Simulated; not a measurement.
**Charge state −1 of Pb_Mg in MgF2 (P4_2/mnm)**

Aim: the structure, spin and electronic states of Pb_Mg in MgF2 (P4_2/mnm) with charge −1. The model is a cell of 72 host atoms with 1 Mg taken out and 1 Pb put in.

Method: plane-wave PAW DFT, PBEsol; relaxation and single points of a defect supercell at fixed charge in a uniform background.

**1. The starting structure**

The cell holds 72 atoms: 23 Mg, 48 F and 1 Pb. Its edges and angles: a = 9.279 Å, b = 9.279 Å, c = 9.191 Å, α = 90.0°, β = 90.0°, γ = 90.0°. It derives from MgF2 (space group P4_2/mnm). Nearest the centre at fractional (0.500, 0.500, 0.667): Pb68 at 0.00 Å, F15 at 1.99 Å, F71 at 1.99 Å, F28 at 2.00 Å, F54 at 2.00 Å, F34 at 2.00 Å, F48 at 2.00 Å, Mg62 at 3.06 Å. The cell carries charge −1.

Structure file:

```xyz
72
Lattice="9.2787 0.0000 0.0000 0.0000 9.2787 0.0000 0.0000 0.0000 9.1909" Properties=species:S:1:pos:R:3 pbc="T T T"
Mg    2.3197    2.3197    1.5318
Mg    0.0000    0.0000    0.0000
F     3.2315    3.2315    0.0000
F     3.7276    0.9118    1.5318
F     1.4079    1.4079    0.0000
F     0.9118    3.7276    1.5318
Mg    2.3197    2.3197    4.5955
Mg    0.0000    0.0000    3.0636
F     3.2315    3.2315    3.0636
F     3.7276    0.9118    4.5955
F     1.4079    1.4079    3.0636
F     0.9118    3.7276    4.5955
Mg    2.3197    2.3197    7.6591
Mg    0.0000    0.0000    6.1273
F     3.2315    3.2315    6.1273
F     3.7276    0.9118    7.6591
F     1.4079    1.4079    6.1273
F     0.9118    3.7276    7.6591
Mg    2.3197    6.9591    1.5318
Mg    0.0000    4.6394    0.0000
F     3.2315    7.8709    0.0000
F     3.7276    5.5512    1.5318
F     1.4079    6.0472    0.0000
F     0.9118    8.3669    1.5318
Mg    2.3197    6.9591    4.5955
Mg    0.0000    4.6394    3.0636
F     3.2315    7.8709    3.0636
F     3.7276    5.5512    4.5955
F     1.4079    6.0472    3.0636
F     0.9118    8.3669    4.5955
Mg    2.3197    6.9591    7.6591
Mg    0.0000    4.6394    6.1273
F     3.2315    7.8709    6.1273
F     3.7276    5.5512    7.6591
F     1.4079    6.0472    6.1273
F     0.9118    8.3669    7.6591
Mg    6.9591    2.3197    1.5318
Mg    4.6394    0.0000    0.0000
F     7.8709    3.2315    0.0000
F     8.3669    0.9118    1.5318
F     6.0472    1.4079    0.0000
F     5.5512    3.7276    1.5318
Mg    6.9591    2.3197    4.5955
Mg    4.6394    0.0000    3.0636
F     7.8709    3.2315    3.0636
F     8.3669    0.9118    4.5955
F     6.0472    1.4079    3.0636
F     5.5512    3.7276    4.5955
Mg    6.9591    2.3197    7.6591
Mg    4.6394    0.0000    6.1273
F     7.8709    3.2315    6.1273
F     8.3669    0.9118    7.6591
F     6.0472    1.4079    6.1273
F     5.5512    3.7276    7.6591
Mg    6.9591    6.9591    1.5318
Mg    4.6394    4.6394    0.0000
F     7.8709    7.8709    0.0000
F     8.3669    5.5512    1.5318
F     6.0472    6.0472    0.0000
F     5.5512    8.3669    1.5318
Mg    6.9591    6.9591    4.5955
Mg    4.6394    4.6394    3.0636
F     7.8709    7.8709    3.0636
F     8.3669    5.5512    4.5955
F     6.0472    6.0472    3.0636
F     5.5512    8.3669    4.5955
Mg    6.9591    6.9591    7.6591
Pb    4.6394    4.6394    6.1273
F     7.8709    7.8709    6.1273
F     8.3669    5.5512    7.6591
F     6.0472    6.0472    6.1273
F     5.5512    8.3669    7.6591
```

Known beforehand: the electronic dielectric constant, (2.03, 2.03, 2.06), and the static one, (5.73, 5.73, 4.84), from a response run on this crystal (DFPT, PBEsol) at that run's own cell.

The cell's shortest repeat is 9.2 Å.

The total moment is held at 1 μB.

**2. Geometry, PBEsol**

Each atom starts 0.05 Å or so off its site in a random direction: a symmetric start keeps its symmetry, and would miss off-centre moves and Jahn–Teller distortions. Forces are taken at one point at (¼, ¼, ¼). The cell holds 1 electron more than the neutral one, with a uniform background that keeps it neutral on the whole. The electron count is odd, so at least one spin is unpaired; this run locks the moment at 1 μB.

The input, qm1_M1.relax/input.yaml:

```yaml
crystal:
  lattice:
    - [4.63936861, 0.0, 0.0]
    - [0.0, 4.63936861, 0.0]
    - [0.0, 0.0, 3.06364118]
  atoms:
    - { symbol: Mg, position: [0.5, 0.5, 0.5] }
    - { symbol: Mg, position: [0.0, 0.0, 0.0] }
    - { symbol: F, position: [0.69653738, 0.69653738, 0.0] }
    - { symbol: F, position: [0.80346262, 0.19653738, 0.5] }
    - { symbol: F, position: [0.30346262, 0.30346262, 0.0] }
    - { symbol: F, position: [0.19653738, 0.80346262, 0.5] }
  supercell: [2, 2, 3]
  defects: [{ substitution: { at: 67, symbol: Pb } }]
total_charge: -1
basis:
  ecutwfc: 420
  xc_grid: 2
hamiltonian:
  xc: pbesol
  pseudopotentials: { kind: paw, paw: { folder: soft_1 }, xc_functional: pbe }
kpoints:
  mp_grid: { grid: [1, 1, 1], shift: [0.25, 0.25, 0.25] }
magnetization:
  spin_polarized: true
  initial_magnetization: 1
  spin_locking: { lock_magnetization: hard }
scf:
  occupations: { method: fixed }
  max_iter: 80
output:
  forces: true
  charged_corrections: { epsilon: [2.03, 2.03, 2.06], static_epsilon: [5.73, 5.73, 4.84] }
relax:
  f_tol: 0.02
  max_steps: 80
  random_displacement: { amplitude: 0.05, seed: 1841 }
checkpoint:
  write: "../qm1_M1.relax.run"
  compress: false
  write_wavefunctions: true
  write_every: 100000
```

Launch:

```console
dft run input.yaml --threads 4 --pin off --max-ram 7536MiB --backend cpu --events-out ev --progress --plain --runs-dir out
```

Numbers of over 12 decimals in the logs are rounded to 6 here.

What it wrote:

```text
[... repeated set-up lines and file paths are left out, and long positions are rounded to six places ...]
Engine: dft, aarch64-unknown-linux-gnu
Pseudopotentials: kind: paw
Pseudopotential: Mg, paw, valence charge 10, recommended cutoff 420 eV (normal), soft_1/Mg.paw
Pseudopotential: F, paw, valence charge 7, recommended cutoff 420 eV (normal), soft_1/F.paw
Pseudopotential: Pb, paw, valence charge 14, recommended cutoff 420 eV (normal), soft_1/Pb.paw
Functional definition: PBEsol
  exchange = pbesol_x
  correlation = pbesol_c
Crystal: 72 atoms, lattice volume = 791.292 Å³
Basis set: ecut = 420 eV, 15483 PW (Γ), exchange–correlation on 128×128×128 points (8 copies of the dense FFT grid, shifted against one another)
Bands: 363, of which v1, the nominal top of the filled ones, is band 291 counted from 1 (290 counted from 0)
Symmetry: 1 space group operations
k-points: 1
Non-local potential: Mg, projectors of the file, l = 0: 3, l = 1: 2, l = 2: 1
Non-local potential: F, projectors of the file, l = 0: 2, l = 1: 2, l = 2: 1
Non-local potential: Pb, projectors of the file, l = 0: 2, l = 1: 2, l = 2: 2, l = 3: 1
PAW form: soft (Blöchl's): semilocal exchange-correlation on the pseudo side does not see the compensation charge
PAW frozen core: Mg, regenerated for the run's functional, and the local potential with it (the file was generated under x = pbe(κ = 0.804, μ = 0.219515), c = pbe(β = 0.066725))
PAW frozen core: F, regenerated for the run's functional, and the local potential with it (the file was generated under x = pbe(κ = 0.804, μ = 0.219515), c = pbe(β = 0.066725))
PAW frozen core: Pb, regenerated for the run's functional, and the local potential with it (the file was generated under x = pbe(κ = 0.804, μ = 0.219515), c = pbe(β = 0.066725))
PAW one-centre angular grid: Mg, 110 points (default); XC on 64 Gauss nodes
PAW one-centre angular grid: F, 110 points (default); XC on 64 Gauss nodes
PAW one-centre angular grid: Pb, 590 points (default); XC on 64 Gauss nodes
Initial density: superposition of atomic densities (chi_scale 0.1, normalization cell, long waves kept (reshape's long-wave potential 0.17 eV rms))
Starting moments: Σ|m| = 1 μB on 72 of 72 sites
Initial wavefunctions: pseudopotential atomic-orbital guess
Functional: x = pbesol(κ = 0.804, μ = 0.123457), c = pbesol(β = 0.046)
SCF iter   1: F=—  HF=-94278.512073 eV  |F-HF|=—  |Δ(HF+E_count)|=         —  Δρ=5.82e-2 (↑5.69e-2 ↓5.82e-2)  dr2=7.09e1  dr2_m=1.62e-2  M=1.000 μB ∫|m|=1.018 μB  β_m=0.30  ethr=3.10e-3  ⟨swp⟩=5.0  Hψ=2443  notcnv=0  defer=140
preconditioner: auto → Resta (q_TF=auto, 2.591 Å⁻¹)  ε∞=3.6  [insulator: Δε(μ)=0.984 eV  Ē_g=14.224 eV  n_scr=250 (ndim 8)  ℏωp=22.9 eV  f_vac=0.003  ε∞_Penn≈3.6]
spin=Collinear: Resta preconditioning applied to the charge; magnetization (m = ρ↑ − ρ↓) channel mixes plain (no charge-response kernel on spin).
SCF iter   2: F=—  HF=-94262.049449 eV  |F-HF|=—  |Δ(HF+E_count)|=    1.65e1  Δρ=3.38e-2 (↑3.26e-2 ↓3.38e-2)  dr2=2.77e1  dr2_m=7.78e-3  M=1.000 μB ∫|m|=1.017 μB  β_m=0.49  ethr=3.10e-3  ⟨swp⟩=2.0  Hψ=1321  notcnv=0  defer=137
SCF iter   3: F=—  HF=-94254.392790 eV  |F-HF|=—  |Δ(HF+E_count)|=    7.66e0  Δρ=1.03e-2 (↑9.84e-3 ↓1.03e-2)  dr2=3.83e0  dr2_m=7.47e-4  M=1.000 μB ∫|m|=1.031 μB  β_m=0.64  ethr=3.10e-3  ⟨swp⟩=3.0  Hψ=1232  notcnv=0  defer=140
SCF iter   4: F=—  HF=-94253.397373 eV  |F-HF|=—  |Δ(HF+E_count)|=   9.95e-1  Δρ=2.48e-3 (↑2.35e-3 ↓2.48e-3)  dr2=2.10e-1  dr2_m=3.77e-4  M=1.000 μB ∫|m|=1.035 μB  β_m=0.73  ethr=6.59e-4  ⟨swp⟩=3.5  Hψ=1288  notcnv=0  defer=141
SCF iter   5: F=—  HF=-94253.391233 eV  |F-HF|=—  |Δ(HF+E_count)|=   6.14e-3  Δρ=9.82e-4 (↑9.14e-4 ↓9.82e-4)  dr2=1.89e-2  dr2_m=4.73e-5  M=1.000 μB ∫|m|=1.035 μB  β_m=0.84  ethr=3.62e-5  ⟨swp⟩=2.0  Hψ=1172  notcnv=0  defer=141
SCF iter   6: F=—  HF=-94253.402868 eV  |F-HF|=—  |Δ(HF+E_count)|=   1.16e-2  Δρ=6.23e-4 (↑6.01e-4 ↓6.23e-4)  dr2=6.89e-3  dr2_m=6.72e-6  M=1.000 μB ∫|m|=1.033 μB  β_m=0.73  ethr=3.25e-6  ⟨swp⟩=2.5  Hψ=1135  notcnv=0  defer=141
SCF iter   7: F=—  HF=-94253.404145 eV  |F-HF|=—  |Δ(HF+E_count)|=   1.28e-3  Δρ=1.01e-4 (↑9.90e-5 ↓1.01e-4)  dr2=2.06e-4  dr2_m=1.54e-6  M=1.000 μB ∫|m|=1.032 μB  β_m=0.87  ethr=1.19e-6  ⟨swp⟩=2.0  Hψ=992  notcnv=0  defer=141
SCF iter   8: F=—  HF=-94253.404447 eV  |F-HF|=—  |Δ(HF+E_count)|=   3.02e-4  Δρ=2.30e-5 (↑2.29e-5 ↓2.30e-5)  dr2=1.24e-5  dr2_m=1.60e-7  M=1.000 μB ∫|m|=1.032 μB  β_m=0.88  ethr=3.55e-8  ⟨swp⟩=2.5  Hψ=1057  notcnv=0  defer=141
SCF iter   9: F=-94253.404454 eV  HF=-94253.404456 eV  |F-HF|=2.34e-6  |Δ(HF+E_count)|=   9.31e-6  Δρ=1.58e-5 (↑1.57e-5 ↓1.58e-5)  dr2=4.54e-6  dr2_m=2.96e-8  M=1.000 μB ∫|m|=1.032 μB  ethr=1.72e-9  ⟨swp⟩=4.5  Hψ=2017  notcnv=0
SCF 1 converged in 9 iterations: F = -94253.404454 eV  dr2 = 4.54e-6
  greatest PAW one-centre occupation: 1.000 electrons in one spin orbital (limit 2), on the Mg atom at site 30 (counted from 0), in its partial waves of l = 0
relax step   1: F+E_penalty+E_count = -94253.40445372 eV  Δ(F+E_penalty+E_count) = +0.000e0 eV  max|allowed force component| = 6.354e0 eV/Å  Δτ_max = 0.0000 Å  (9 SCF iters, dr2 threshold 1.00e-5 eV, accepted)
[... the SCF cycles and remarks between the steps are left out from here to the last step ...]
relax step   2: F+E_penalty+E_count = -94258.87700392 eV  Δ(F+E_penalty+E_count) = -5.473e0 eV  max|allowed force component| = 2.254e0 eV/Å  Δτ_max = 0.1961 Å  (5 SCF iters, dr2 threshold 1.00e-4 eV, accepted)
relax step   3: F+E_penalty+E_count = -94260.19154357 eV  Δ(F+E_penalty+E_count) = -1.315e0 eV  max|allowed force component| = 1.200e0 eV/Å  Δτ_max = 0.2000 Å  (5 SCF iters, dr2 threshold 1.00e-4 eV, accepted)
relax step   4: F+E_penalty+E_count = -94260.58591498 eV  Δ(F+E_penalty+E_count) = -3.944e-1 eV  max|allowed force component| = 4.019e-1 eV/Å  Δτ_max = 0.2000 Å  (6 SCF iters, dr2 threshold 1.00e-4 eV, accepted)
relax step   5: F+E_penalty+E_count = -94260.69125926 eV  Δ(F+E_penalty+E_count) = -1.053e-1 eV  max|allowed force component| = 2.958e-1 eV/Å  Δτ_max = 0.2000 Å  (7 SCF iters, dr2 threshold 1.81e-5 eV, accepted)
relax step   6: F+E_penalty+E_count = -94260.79100977 eV  Δ(F+E_penalty+E_count) = -9.975e-2 eV  max|allowed force component| = 2.147e-1 eV/Å  Δτ_max = 0.1936 Å  (7 SCF iters, dr2 threshold 9.81e-6 eV, accepted)
relax step   7: F+E_penalty+E_count = -94260.82284908 eV  Δ(F+E_penalty+E_count) = -3.184e-2 eV  max|allowed force component| = 1.871e-1 eV/Å  Δτ_max = 0.0601 Å  (5 SCF iters, dr2 threshold 2.43e-5 eV, accepted)
relax step   8: F+E_penalty+E_count = -94260.80579543 eV  Δ(F+E_penalty+E_count) = +1.705e-2 eV  max|allowed force component| = 4.223e-1 eV/Å  Δτ_max = 0.2000 Å  (7 SCF iters, dr2 threshold 1.85e-5 eV, rejected (line search))
relax step   9: F+E_penalty+E_count = -94260.85565339 eV  Δ(F+E_penalty+E_count) = -3.280e-2 eV  max|allowed force component| = 1.022e-1 eV/Å  Δτ_max = 0.0880 Å  (9 SCF iters, accepted)
relax step  10: F+E_penalty+E_count = -94260.85946680 eV  Δ(F+E_penalty+E_count) = -3.813e-3 eV  max|allowed force component| = 1.518e-1 eV/Å  Δτ_max = 0.0938 Å  (7 SCF iters, dr2 threshold 3.12e-6 eV, accepted)
relax step  11: F+E_penalty+E_count = -94260.88702418 eV  Δ(F+E_penalty+E_count) = -2.756e-2 eV  max|allowed force component| = 2.715e-1 eV/Å  Δτ_max = 0.1500 Å  (7 SCF iters, dr2 threshold 6.87e-6 eV, accepted)
relax step  12: F+E_penalty+E_count = -94260.91527750 eV  Δ(F+E_penalty+E_count) = -2.825e-2 eV  max|allowed force component| = 1.118e-1 eV/Å  Δτ_max = 0.1282 Å  (6 SCF iters, dr2 threshold 7.37e-5 eV, accepted)
relax step  13: F+E_penalty+E_count = -94260.92147885 eV  Δ(F+E_penalty+E_count) = -6.201e-3 eV  max|allowed force component| = 1.391e-1 eV/Å  Δτ_max = 0.1918 Å  (8 SCF iters, dr2 threshold 2.12e-6 eV, accepted)
relax step  14: F+E_penalty+E_count = -94260.92825570 eV  Δ(F+E_penalty+E_count) = -6.777e-3 eV  max|allowed force component| = 1.215e-1 eV/Å  Δτ_max = 0.0884 Å  (6 SCF iters, dr2 threshold 3.28e-6 eV, accepted)
relax step  15: F+E_penalty+E_count = -94260.88318974 eV  Δ(F+E_penalty+E_count) = +4.507e-2 eV  max|allowed force component| = 5.003e-1 eV/Å  Δτ_max = 0.1816 Å  (7 SCF iters, dr2 threshold 1.13e-5 eV, rejected (line search))
relax step  16: F+E_penalty+E_count = -94260.93597652 eV  Δ(F+E_penalty+E_count) = -7.721e-3 eV  max|allowed force component| = 6.582e-2 eV/Å  Δτ_max = 0.0405 Å  (9 SCF iters, accepted)
relax step  17: F+E_penalty+E_count = -94260.93620143 eV  Δ(F+E_penalty+E_count) = -2.249e-4 eV  max|allowed force component| = 6.107e-2 eV/Å  Δτ_max = 0.0526 Å  (6 SCF iters, dr2 threshold 1.27e-6 eV, accepted)
relax step  18: F+E_penalty+E_count = -94260.93808945 eV  Δ(F+E_penalty+E_count) = -1.888e-3 eV  max|allowed force component| = 1.724e-2 eV/Å  Δτ_max = 0.0423 Å  (6 SCF iters, dr2 threshold 1.09e-6 eV, accepted)
iter 1 solved again at ethr=2.22e-11 eV; its pass at ethr=3.10e-3 eV (dr2=1.29e-7 eV) is discarded
SCF iter   1: F=—  HF=-94260.938090 eV  |F-HF|=—  |Δ(HF+E_count)|=         —  Δρ=2.67e-6 (↑2.67e-6 ↓2.65e-6)  dr2=1.28e-7  dr2_m=1.22e-9  M=1.000 μB ∫|m|=1.032 μB  β_m=0.30  ethr=2.22e-11  ⟨swp⟩=1.0  Hψ=1770  notcnv=0  defer=132
iter 2 did not close the SCF: its close was put off for a magnetic moment that had not settled (scf_convergence_deferred on its scf_iter line)
SCF iter   2: F=-94260.938090 eV  HF=-94260.938090 eV  |F-HF|=7.19e-9  |Δ(HF+E_count)|=   1.49e-8  Δρ=1.17e-6 (↑1.17e-6 ↓1.15e-6)  dr2=2.93e-8  dr2_m=7.17e-10  M=1.000 μB ∫|m|=1.032 μB  β_m=0.41  ethr=1.72e-11  ⟨swp⟩=2.0  Hψ=1763  notcnv=0
SCF iter   3: F=-94260.938090 eV  HF=-94260.938090 eV  |F-HF|=6.43e-9  |Δ(HF+E_count)|=   9.69e-9  Δρ=4.81e-7 (↑4.81e-7 ↓4.62e-7)  dr2=6.94e-9  dr2_m=2.25e-10  M=1.000 μB ∫|m|=1.032 μB  ethr=5.05e-12  ⟨swp⟩=1.5  Hψ=1685  notcnv=0
SCF 19 converged in 3 iterations: F = -94260.938090 eV  dr2 = 6.94e-9
relax step  19: F+E_penalty+E_count = -94260.93808952 eV  Δ(F+E_penalty+E_count) = -6.476e-8 eV  max|allowed force component| = 1.723e-2 eV/Å  Δτ_max = 0.0000 Å  (3 SCF iters, accepted)
NSCF: frozen V_eff on 1 k-points
the band table was solved once a step of the walk had ended and its energy, with any forces and stress, was formed, with the checks that follow a solve (3001 applications of the Hamiltonian). They found nothing against the state; [...]
SCF converged after 3 iterations
Magnetization: 1.0000 μB (291.0000 up, 290.0000 down)
Absolute magnetization: 1.0362 μB (∫|ρ↑−ρ↓|, with the PAW one-centre terms)
Spin contamination: 0.0014 ħ² per cell (⟨S²⟩ above its minimum at these occupations)
Per-site moments (μB) at R_I (Å): [(0.000297716, 0.816435), (0.000117474, 0.812502), (0.000685324, 0.816435), [... 69 left out ...]
Free energy (F): -94260.938090 eV
Harris-Foulkes:  -94260.938090 eV  (|F-HF|=6.43e-9)
Internal energy: -94260.938090 eV  (E = F + TS)
E sigma→0 (E₀):  -94260.938090 eV
Fermi energy:    9.229391 (↑ 9.229391, ↓ 4.361451) eV
--- Per-component energies (eV) ---
  E_band       = -9453.594135
  E_kinetic    = 11497.525849
  E_local      = -65612.199218  (includes V_loc(G=0)·N_el)
  E_nonlocal   = 9004.816910
  E_hartree    = 23036.843227
  E_xc         = -4499.631942
  E_vxc        = -5686.464445  (∫ρ·V_xc dr)
  E_paw        = -26424.266287  (= ΣΔE_a)
  E_vpaw       = -4730.989366  (= ΣTr[D̂ρ^β])
  E_aug_tail   = 0.028970  (compensation charges beyond the density's cutoff)
  E_ewald      = -41267.508850
  E_core_change = 3.453251  (= ΣΔE_core)
  E_smearing   = -0.000000  (= −TS)
  E_closure    = -0.000000  (closes the sum)
  E_deformation_potential = -13.149121  (in the stress; not in F)
  Σ components = -94260.938090   (vs F -94260.938090, Δ=0.00e0)
--- Forces (eV/Å), atoms counted from 1 ---
  atom   1  Mg     0.00514247     0.00109570    -0.00213684
  atom   2  Mg     0.00124775    -0.00241650    -0.00011800
  [... 12 atoms left out ...]
  atom  15  F     -0.01096764    -0.01254184     0.00001645
  [... 12 atoms left out ...]
  atom  28  F     -0.00145479     0.00730705    -0.00564677
  [... 5 atoms left out ...]
  atom  34  F      0.00209910    -0.00064592     0.00060963
  atom  35  F     -0.00136698    -0.00126081    -0.00183084
  [... 12 atoms left out ...]
  atom  48  F     -0.00208724    -0.00123530    -0.01380593
  [... 5 atoms left out ...]
  atom  54  F      0.00135863    -0.00118264     0.01625799
  [... 1 atom left out ...]
  atom  56  Mg     0.00616356    -0.01433288    -0.00999169
  [... 5 atoms left out ...]
  atom  62  Mg    -0.00320224     0.00124326     0.00189204
  [... 5 atoms left out ...]
  atom  68  Pb     0.01313113    -0.00257520     0.00474284
  [... 2 atoms left out ...]
  atom  71  F     -0.00221153    -0.00235901    -0.00731720
  [... 1 atom left out ...]
  max |Σ_I F_I| component: 2.65e-5 eV/Å
--- Charged-cell corrections in eV (Makov–Payne, q = -1.000 e, ε = [5.730, 5.730, 4.840]) ---
  F (periodic)     = -94260.938090  (uncorrected; the corrections below are reported, never added to it)
  E_corr1          = +0.406973  (monopole, q²α_M/2ε̄L, of the cell on which ε is isotropic)
  F Makov-Payne    = -94260.531117  (F + E_corr1; no measured alignment; for a localised charge, not one spread in a band: unchecked)
  no potential alignment in this run, which stands beside a crystal: run the host's input off dft write-host-input, and read the two finished runs by dft place-levels (neither reads a slab, a wire or a sheet, whose cell leaves a vacuum)
--- Band table (eV) ---
  k-point 0 ↑: bands = ["-68.1204", "-68.0453", "-68.0453", "-68.0253", [... 355 left out ...] "18.1216", "18.1654", "18.1950", "18.2603"]
  k-point 0 ↓: bands = ["-68.1203", "-68.0450", "-68.0433", "-68.0243", [... 355 left out ...] "18.1477", "18.1865", "18.2220", "18.3063"]
--- Relaxed structure (19 steps of the walk, 17 accepted, 0 SCFs on fresh bases) ---
  F+E_penalty+E_count = -94260.93808952 eV   max|allowed force component| = 1.723e-2 eV/Å
  atoms:
    - { symbol: Mg, position: [0.252606, 0.254045, 0.167617] }
    - { symbol: Mg, position: [0.001521, -0.002598, 0.001852] }
    [... 12 atoms left out ...]
    - { symbol: F, position: [0.286211, 0.356942, 0.670305] }
    [... 12 atoms left out ...]
    - { symbol: F, position: [0.389250, 0.602443, 0.466601] }
    [... 5 atoms left out ...]
    - { symbol: F, position: [0.380757, 0.602884, 0.872685] }
    - { symbol: F, position: [0.150194, 0.652126, 0.666088] }
    [... 12 atoms left out ...]
    - { symbol: F, position: [0.647723, 0.421203, 0.444593] }
    [... 5 atoms left out ...]
    - { symbol: F, position: [0.625177, 0.395722, 0.881857] }
    [... 1 atom left out ...]
    - { symbol: Mg, position: [0.498870, 0.503258, 0.006736] }
    [... 5 atoms left out ...]
    - { symbol: Mg, position: [0.502595, 0.505431, 0.323513] }
    [... 5 atoms left out ...]
    - { symbol: Pb, position: [0.510439, 0.461099, 0.663051] }
    [... 2 atoms left out ...]
    - { symbol: F, position: [0.676498, 0.662171, 0.662527] }
    [... 1 atom left out ...]
```

Elapsed: 8.9 min, on 4 threads of Arm Neoverse V1, shared host; peak memory 3.2 GiB.

Relaxation path:

```csv
step,energy less that of the first step (eV),largest force component (eV/Å)
1,0.0000,6.3536
2,-5.4725,2.2541
3,-6.7871,1.2000
4,-7.1815,0.4019
5,-7.2868,0.2958
6,-7.3866,0.2147
7,-7.4184,0.1871
8,-7.4013,0.4223
9,-7.4512,0.1022
10,-7.4550,0.1518
11,-7.4826,0.2715
12,-7.5108,0.1118
13,-7.5170,0.1391
14,-7.5238,0.1215
15,-7.4787,0.5003
16,-7.5315,0.0658
17,-7.5317,0.0611
18,-7.5336,0.0172
19,-7.5336,0.0172
```

Relaxation steps 8, 15 were tried and not accepted.

The atoms that moved most (Å, from the sites as typed, ahead of the random displacement, the mean shift of all atoms taken out):

```csv
atom,dx,dy,dz,length
F48,0.460,0.180,-0.506,0.707
F15,-0.574,0.080,0.037,0.581
F54,0.251,-0.056,0.449,0.518
F34,-0.193,0.042,0.365,0.415
Pb68,0.098,-0.361,-0.030,0.376
F28,-0.114,0.038,-0.304,0.327
F71,0.231,0.097,-0.035,0.253
F45,0.179,-0.155,-0.086,0.252
```

The largest force component ends at 0.0172 eV/Å, within the tolerance of 0.02 eV/Å. The energy fell by 7.53 eV, counted from the randomly displaced start.

Neighbours of Pb68 at the end:

```csv
atom,distance (Å)
F15,2.295
F54,2.355
F48,2.406
F71,2.420
F28,2.499
F34,2.625
Mg62,3.149
Mg56,3.185
```

(Part 1 of 2 ends here.)

[Logs are printed without paths, hosts, clocks, repeated set-up lines and the standing remarks that a program may print on its own settings, such as how far it seeks lower states.]

[Hosts, paths, dates, database ids (printed as entryN), source tags and the programs' standing remarks are cut or masked in the printed files.]

[A defect's name tells the site on which it was built; relaxed atoms can leave that site.]

[For some hosts the program warned that the k-mesh of the response run may be too coarse for force constants and the static dielectric constant; such warnings are not shown here.]
